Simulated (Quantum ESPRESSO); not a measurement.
# Grüneisen parameters and expansion of CaS (Fm-3m), part 3 of 8

Aim: how the vibrations of CaS shift with volume, and the expansion that follows.

Experimental results on record:
- heat capacity C_P per formula unit 47.4 J/mol/K near room temperature (given in “High-Throughput Prediction of Finite-Temperature Properties using the Quasi-Harmonic Approximation”, 2016, arXiv:1603.06924)

Quantum ESPRESSO 7.5; DFT LDA, scalar-relativistic, plane waves, PseudoDojo norm-conserving pseudopotentials.

So far. Step 2 (Probe on a coarse mesh): The start is under -3.9 GPa at this level and looks like an insulator or semiconductor on this mesh. Step 3 (Finding the static equilibrium): After the last step pw.x solved the final cell once more on a basis chosen for it, which moves the energy without moving the atoms.

The database entry behind the starting cell differs from later determinations by our own check (0.1 to 0.3 % short, probably kX units), so it need not match the best structure at ambient conditions.

**4. Self-consistent run**

A tight ground state at this cell gives the energy of this member; its pressure is the stress at this cutoff, which can carry an offset from the finite basis.

The input, scf.in:

```
&control
   calculation = 'scf'
   prefix = 'x'
   outdir = './tmp'
   pseudo_dir = './pseudo'
   tprnfor = .true.
   tstress = .true.
/
&system
   ibrav = 0
   nat = 2
   ntyp = 2
   ecutwfc = 72.0
   occupations = 'fixed'
   nbnd = 10
/
&electrons
   conv_thr = 1.0d-12
   mixing_beta = 0.7
   electron_maxstep = 100
/
ATOMIC_SPECIES
 Ca     40.0780  Ca.upf
 S      32.0600  S.upf
CELL_PARAMETERS angstrom
     0.000000000    2.781110249    2.781110249
     2.781110249    0.000000000    2.781110249
     2.781110249    2.781110249    0.000000000
ATOMIC_POSITIONS crystal
 Ca     0.000000000   0.000000000   0.000000000
 S      0.500000000   0.500000000   0.500000000
K_POINTS automatic
 8 8 8 0 0 0
```

Started as:

```bash
OMP_NUM_THREADS=1 mpirun -n 8 pw.x -nk 8 -in scf.in > scf.out
```

Output:

```text
[banner, memory and clock lines left out]
Program PWSCF v.7.5

     Message from routine setup:
     using ibrav=0 with symmetry is DISCOURAGED, use correct ibrav instead

     G-vector sticks info

     bravais-lattice index     =            0
     lattice parameter (alat)  =       7.4325  a.u.
     unit-cell volume          =     290.3228 (a.u.)^3
     number of atoms/cell      =            2
     number of atomic types    =            2
     number of electrons       =        16.00
     number of Kohn-Sham states=           10
     kinetic-energy cutoff     =      72.0000  Ry
     charge density cutoff     =     288.0000  Ry
     scf convergence threshold =      1.0E-12
     mixing beta               =       0.7000
     number of iterations used =            8  plain     mixing
     Exchange-correlation= SLA  PW   NOGX NOGC
                           (   1   4   0   0   0   0   0)

     celldm(1)=   7.432451  celldm(2)=   0.000000  celldm(3)=   0.000000
     celldm(4)=   0.000000  celldm(5)=   0.000000  celldm(6)=   0.000000

     crystal axes: (cart. coord. in units of alat)
               a(1) = (   0.000000   0.707107   0.707107 )
               a(2) = (   0.707107   0.000000   0.707107 )
               a(3) = (   0.707107   0.707107   0.000000 )

     reciprocal axes: (cart. coord. in units 2 pi/alat)
               b(1) = ( -0.707107  0.707107  0.707107 )
               b(2) = (  0.707107 -0.707107  0.707107 )
               b(3) = (  0.707107  0.707107 -0.707107 )

     PseudoPot. # 1 for Ca read from file:
     ./pseudo/Ca.upf
     Pseudo is Norm-conserving + core correction, Zval = 10.0
     Using radial grid of 1724 points,  6 beta functions with:
                l(1) =   0
                l(2) =   0
                l(3) =   1
                l(4) =   1
                l(5) =   2
                l(6) =   2

     PseudoPot. # 2 for S  read from file:
     ./pseudo/S.upf
     Pseudo is Norm-conserving + core correction, Zval =  6.0
     Using radial grid of 1132 points,  6 beta functions with:
                l(1) =   0
                l(2) =   0
                l(3) =   1
                l(4) =   1
                l(5) =   2
                l(6) =   2

     atomic species   valence    mass     pseudopotential
     Ca               10.00    40.07800     Ca( 1.00)
     S                 6.00    32.06000     S ( 1.00)

     48 Sym. Ops., with inversion, found

   Cartesian axes

     site n.     atom                  positions (alat units)
         1        Ca     tau(   1) = (   0.0000000   0.0000000   0.0000000  )
         2        S      tau(   2) = (   0.7071068   0.7071068   0.7071068  )

     number of k points=    29
                       cart. coord. in units 2pi/alat
        k(    1) = (   0.0000000   0.0000000   0.0000000), wk =   0.0039062
        k(    2) = (   0.0883883   0.0883883  -0.0883883), wk =   0.0312500
        k(    3) = (   0.1767767   0.1767767  -0.1767767), wk =   0.0312500
        k(    4) = (   0.2651650   0.2651650  -0.2651650), wk =   0.0312500
        k(    5) = (  -0.3535534  -0.3535534   0.3535534), wk =   0.0156250
        k(    6) = (   0.1767767   0.0000000   0.0000000), wk =   0.0234375
        k(    7) = (   0.2651650   0.0883883  -0.0883883), wk =   0.0937500
        k(    8) = (   0.3535534   0.1767767  -0.1767767), wk =   0.0937500
        k(    9) = (  -0.2651650  -0.4419417   0.4419417), wk =   0.0937500
        k(   10) = (  -0.1767767  -0.3535534   0.3535534), wk =   0.0937500
        k(   11) = (  -0.0883883  -0.2651650   0.2651650), wk =   0.0937500
        k(   12) = (   0.0000000  -0.1767767   0.1767767), wk =   0.0468750
        k(   13) = (   0.3535534   0.0000000   0.0000000), wk =   0.0234375
        k(   14) = (   0.4419417   0.0883883  -0.0883883), wk =   0.0937500
        k(   15) = (  -0.1767767  -0.5303301   0.5303301), wk =   0.0937500
        k(   16) = (  -0.0883883  -0.4419417   0.4419417), wk =   0.0937500
[...]
k(   22) = (   0.3535534   0.1767767   0.0000000), wk =   0.0937500
        k(   23) = (  -0.2651650  -0.4419417   0.6187184), wk =   0.1875000
        k(   24) = (  -0.1767767  -0.3535534   0.5303301), wk =   0.0937500
        k(   25) = (  -0.1767767  -0.5303301   0.7071068), wk =   0.0937500
        k(   26) = (  -0.0883883  -0.4419417   0.6187184), wk =   0.1875000
        k(   27) = (   0.0000000  -0.3535534   0.5303301), wk =   0.0937500
        k(   28) = (  -0.7071068   0.1767767  -0.0000000), wk =   0.0468750
        k(   29) = (  -0.7071068   0.3535534   0.0000000), wk =   0.0234375

     Dense  grid:    23973 G-vectors     FFT dimensions: (  45,  45,  45)

     Initial potential from superposition of free atoms

     starting charge      15.9957, renormalised to      16.0000
     Starting wfcs are    9 randomized atomic wfcs +    1 random wfcs

     per-process dynamical memory:    21.8 Mb

     Self-consistent Calculation

     iteration #  1     ecut=    72.00 Ry     beta= 0.70
     Davidson diagonalization with overlap
     ethr =  1.00E-02,  avg # of iterations =  8.0

     Threshold (ethr) on eigenvalues was too large:
     Diagonalizing with lowered threshold

     Davidson diagonalization with overlap
     ethr =  5.28E-04,  avg # of iterations =  4.8

     total energy              =     -99.77870774 Ry
     estimated scf accuracy    <       0.06435805 Ry

     iteration #  2     ecut=    72.00 Ry     beta= 0.70
     Davidson diagonalization with overlap
     ethr =  4.02E-04,  avg # of iterations =  4.6

     total energy              =     -99.79411028 Ry
     estimated scf accuracy    <       0.02443540 Ry

     iteration #  3     ecut=    72.00 Ry     beta= 0.70
     Davidson diagonalization with overlap
     ethr =  1.53E-04,  avg # of iterations =  3.1

     total energy              =     -99.79976903 Ry
     estimated scf accuracy    <       0.00032198 Ry

     iteration #  4     ecut=    72.00 Ry     beta= 0.70
     Davidson diagonalization with overlap
     ethr =  2.01E-06,  avg # of iterations = 12.9

     total energy              =     -99.79997853 Ry
     estimated scf accuracy    <       0.00013177 Ry

     iteration #  5     ecut=    72.00 Ry     beta= 0.70
     Davidson diagonalization with overlap
     ethr =  8.24E-07,  avg # of iterations =  3.8

     total energy              =     -99.80001366 Ry
     estimated scf accuracy    <       0.00000169 Ry

     iteration #  6     ecut=    72.00 Ry     beta= 0.70
     Davidson diagonalization with overlap
     ethr =  1.06E-08,  avg # of iterations =  4.9

     total energy              =     -99.80001573 Ry
     estimated scf accuracy    <       0.00000004 Ry

     iteration #  7     ecut=    72.00 Ry     beta= 0.70
     Davidson diagonalization with overlap
     ethr =  2.68E-10,  avg # of iterations =  4.3

     total energy              =     -99.80001572 Ry
     estimated scf accuracy    <       0.00000004 Ry

     iteration #  8     ecut=    72.00 Ry     beta= 0.70
     Davidson diagonalization with overlap
     ethr =  2.32E-10,  avg # of iterations =  3.7

     total energy              =     -99.80001574 Ry
     estimated scf accuracy    <       0.00000002 Ry

     iteration #  9     ecut=    72.00 Ry     beta= 0.70
     Davidson diagonalization with overlap
     ethr =  9.41E-11,  avg # of iterations =  1.1

     total energy              =     -99.80001573 Ry
     estimated scf accuracy    <          8.4E-09 Ry

     iteration # 10     ecut=    72.00 Ry     beta= 0.70
     Davidson diagonalization with overlap
     ethr =  5.24E-11,  avg # of iterations =  3.0

     total energy              =     -99.80001574 Ry
     estimated scf accuracy    <          1.8E-10 Ry

     iteration # 11     ecut=    72.00 Ry     beta= 0.70
     Davidson diagonalization with overlap
     ethr =  1.13E-12,  avg # of iterations =  4.6

     total energy              =     -99.80001574 Ry
     estimated scf accuracy    <          3.8E-12 Ry

     iteration # 12     ecut=    72.00 Ry     beta= 0.70
     Davidson diagonalization with overlap
     ethr =  1.00E-13,  avg # of iterations =  4.9

     total energy              =     -99.80001574 Ry
     estimated scf accuracy    <          1.0E-10 Ry

     iteration # 13     ecut=    72.00 Ry     beta= 0.70
     Davidson diagonalization with overlap
     ethr =  1.00E-13,  avg # of iterations =  3.9

     total energy              =     -99.80001574 Ry
     estimated scf accuracy    <          1.3E-12 Ry

     iteration # 14     ecut=    72.00 Ry     beta= 0.70
     Davidson diagonalization with overlap
     ethr =  1.00E-13,  avg # of iterations =  1.0

     End of self-consistent calculation

          k = 0.0000 0.0000 0.0000 (  2975 PWs)   bands (ev):

   -32.0378 -13.2628 -13.2628 -13.2628  -4.9681   6.5779   6.5779   6.5779
    10.5151  10.9111

          k = 0.0884 0.0884-0.0884 (  2981 PWs)   bands (ev):

   -32.0352 -13.2998 -13.2654 -13.2654  -4.8365   5.8430   6.3068   6.3068
    10.5585  10.7688

          k = 0.1768 0.1768-0.1768 (  2971 PWs)   bands (ev):

   -32.0289 -13.3869 -13.2718 -13.2718  -4.5018   4.5596   5.7899   5.7899
    10.7089  11.4088

          k = 0.2652 0.2652-0.2652 (  2986 PWs)   bands (ev):

   -32.0226 -13.4708 -13.2781 -13.2781  -4.1345   3.5390   5.3834   5.3834
    11.1862  12.2714

          k =-0.3536-0.3536 0.3536 (  2998 PWs)   bands (ev):

   -32.0200 -13.5048 -13.2807 -13.2807  -3.9693   3.1497   5.2357   5.2357
    11.7322  12.6921

          k = 0.1768 0.0000 0.0000 (  2970 PWs)   bands (ev):

   -32.0343 -13.2978 -13.2728 -13.2728  -4.8024   5.5669   6.3462   6.3462
    10.1165  11.1508

          k = 0.2652 0.0884-0.0884 (  2971 PWs)   bands (ev):

   -32.0293 -13.3602 -13.2825 -13.2780  -4.5612   4.7215   5.8784   6.0020
    10.0887  11.5437

          k = 0.3536 0.1768-0.1768 (  2997 PWs)   bands (ev):

   -32.0230 -13.4388 -13.2888 -13.2874  -4.2340   3.8732   5.3421   5.5740
    10.5324  12.2757

          k =-0.2652-0.4419 0.4419 (  3001 PWs)   bands (ev):

   -32.0192 -13.4852 -13.2984 -13.2882  -4.0124   3.3724   5.0997   5.2986
    11.3229  12.6561

          k =-0.1768-0.3536 0.3536 (  2990 PWs)   bands (ev):

   -32.0200 -13.4752 -13.3040 -13.2808  -4.0530   3.4654   5.1853   5.2736
    11.4669  12.6476

          k =-0.0884-0.2652 0.2652 (  2985 PWs)   bands (ev):

   -32.0251 -13.4154 -13.2993 -13.2711  -4.3259   4.1233   5.5075   5.5563
    10.9603  11.4991

          k = 0.0000-0.1768 0.1768 (  2984 PWs)   bands (ev):

   -32.0313 -13.3423 -13.2836 -13.2647  -4.6469   5.0669   5.9223   6.0642
    10.7071  11.4086

          k = 0.3536 0.0000 0.0000 (  2978 PWs)   bands (ev):

   -32.0260 -13.3684 -13.2970 -13.2970  -4.4759   4.3955   5.9834   5.9834
     9.3584  11.8723

          k = 0.4419 0.0884-0.0884 (  2994 PWs)   bands (ev):

   -32.0210 -13.4118 -13.3115 -13.3067  -4.2936   4.0654   5.5291   5.7423
     9.4454  12.5600

          k =-0.1768-0.5303 0.5303 (  3004 PWs)   bands (ev):

   -32.0172 -13.4427 -13.3356 -13.3061  -4.1140   3.8876   4.9363   5.4586
    10.1711  12.9382

          k =-0.0884-0.4419 0.4419 (  2995 PWs)   bands (ev):

   -32.0168 -13.4440 -13.3549 -13.2954  -4.0444   3.7989   4.7631   5.2924
    11.2909  12.2407

          k = 0.0000-0.3536 0.3536 (  2980 PWs)   bands (ev):

[...]
k = 0.5303-0.0000 0.0000 (  2990 PWs)   bands (ev):

[...]
k =-0.0884-0.6187 0.6187 (  2991 PWs)   bands (ev):

[...]
k = 0.0000-0.5303 0.5303 (  3004 PWs)   bands (ev):

[...]
k =-0.7071 0.0000 0.0000 (  3002 PWs)   bands (ev):

[...]
k = 0.3536 0.1768 0.0000 (  2995 PWs)   bands (ev):

   -32.0243 -13.4001 -13.3097 -13.2824  -4.3490   4.1980   5.5976   5.6199
    10.1490  11.8855

          k =-0.2652-0.4419 0.6187 (  2998 PWs)   bands (ev):

   -32.0192 -13.4415 -13.3284 -13.2927  -4.1275   3.8127   5.1052   5.3479
    10.7197  12.4736

          k =-0.1768-0.3536 0.5303 (  2990 PWs)   bands (ev):

   -32.0172 -13.4593 -13.3329 -13.2994  -4.0326   3.6676   4.9006   5.2478
    11.4653  11.8052

          k =-0.1768-0.5303 0.7071 (  2992 PWs)   bands (ev):

   -32.0173 -13.4240 -13.3360 -13.3173  -4.1926   4.0442   5.3397   5.3830
     9.6424  12.3098

          k =-0.0884-0.4419 0.6187 (  3007 PWs)   bands (ev):

   -32.0152 -13.4180 -13.3657 -13.3229  -4.1015   4.1943   4.7460   5.2248
    10.4471  12.2458

          k = 0.0000-0.3536 0.5303 (  3009 PWs)   bands (ev):

   -32.0160 -13.4199 -13.3715 -13.3094  -4.0729   4.0474   4.7313   5.1921
    11.4203  11.5589

          k =-0.7071 0.1768-0.0000 (  2986 PWs)   bands (ev):

   -32.0144 -13.4217 -13.3468 -13.3394  -4.1761   4.2389   5.2411   5.2524
     9.4609  12.4215

          k =-0.7071 0.3536 0.0000 (  3028 PWs)   bands (ev):

   -32.0144 -13.3843 -13.3843 -13.3474  -4.0967   4.6221   4.6221   4.8366
    11.2866  11.2866

     highest occupied, lowest unoccupied level (ev):     6.5779    8.5511

!    total energy              =     -99.80001574 Ry
     estimated scf accuracy    <          7.7E-15 Ry

     The total energy is the sum of the following terms:
     one-electron contribution =     -25.09899733 Ry
     hartree contribution      =      18.10495543 Ry
     xc contribution           =     -21.04268568 Ry
     ewald contribution        =     -71.76328816 Ry

     convergence has been achieved in  14 iterations

     Forces acting on atoms (cartesian axes, Ry/au):

     atom    1 type  1   force =     0.00000000   -0.00000000   -0.00000000
     atom    2 type  2   force =     0.00000000    0.00000000   -0.00000000

     Total force =     0.000000     Total SCF correction =     0.000000

     Computing stress (Cartesian axis) and pressure

          total   stress  (Ry/bohr**3)                   (kbar)     P=       -0.04
  -0.00000024  -0.00000000  -0.00000000           -0.04       -0.00       -0.00
  -0.00000000  -0.00000024  -0.00000000           -0.00       -0.04       -0.00
  -0.00000000  -0.00000000  -0.00000024           -0.00       -0.00       -0.04

     XML data file, charge density, pseudopotentials, collected wavefunctions
```

It took 5.9 s on 8 MPI ranks of Arm Neoverse V1, shared host.

On a basis chosen for the relaxed cell the pressure is -0.004 GPa, small enough for phonons.

(Continued in part 4 of 8.)

[Logs are printed without paths, hosts, clocks, repeated set-up lines and the standing remarks that a program may print on its own settings, such as how far it seeks lower states.]

[Hosts, paths, dates, database ids (printed as entryN), source tags and the programs' standing remarks are cut or masked in the printed files.]

[A step with changed settings may run another functional than the one named; its input shows which.]

[Of the runs on displaced cells, only some may be shown.]
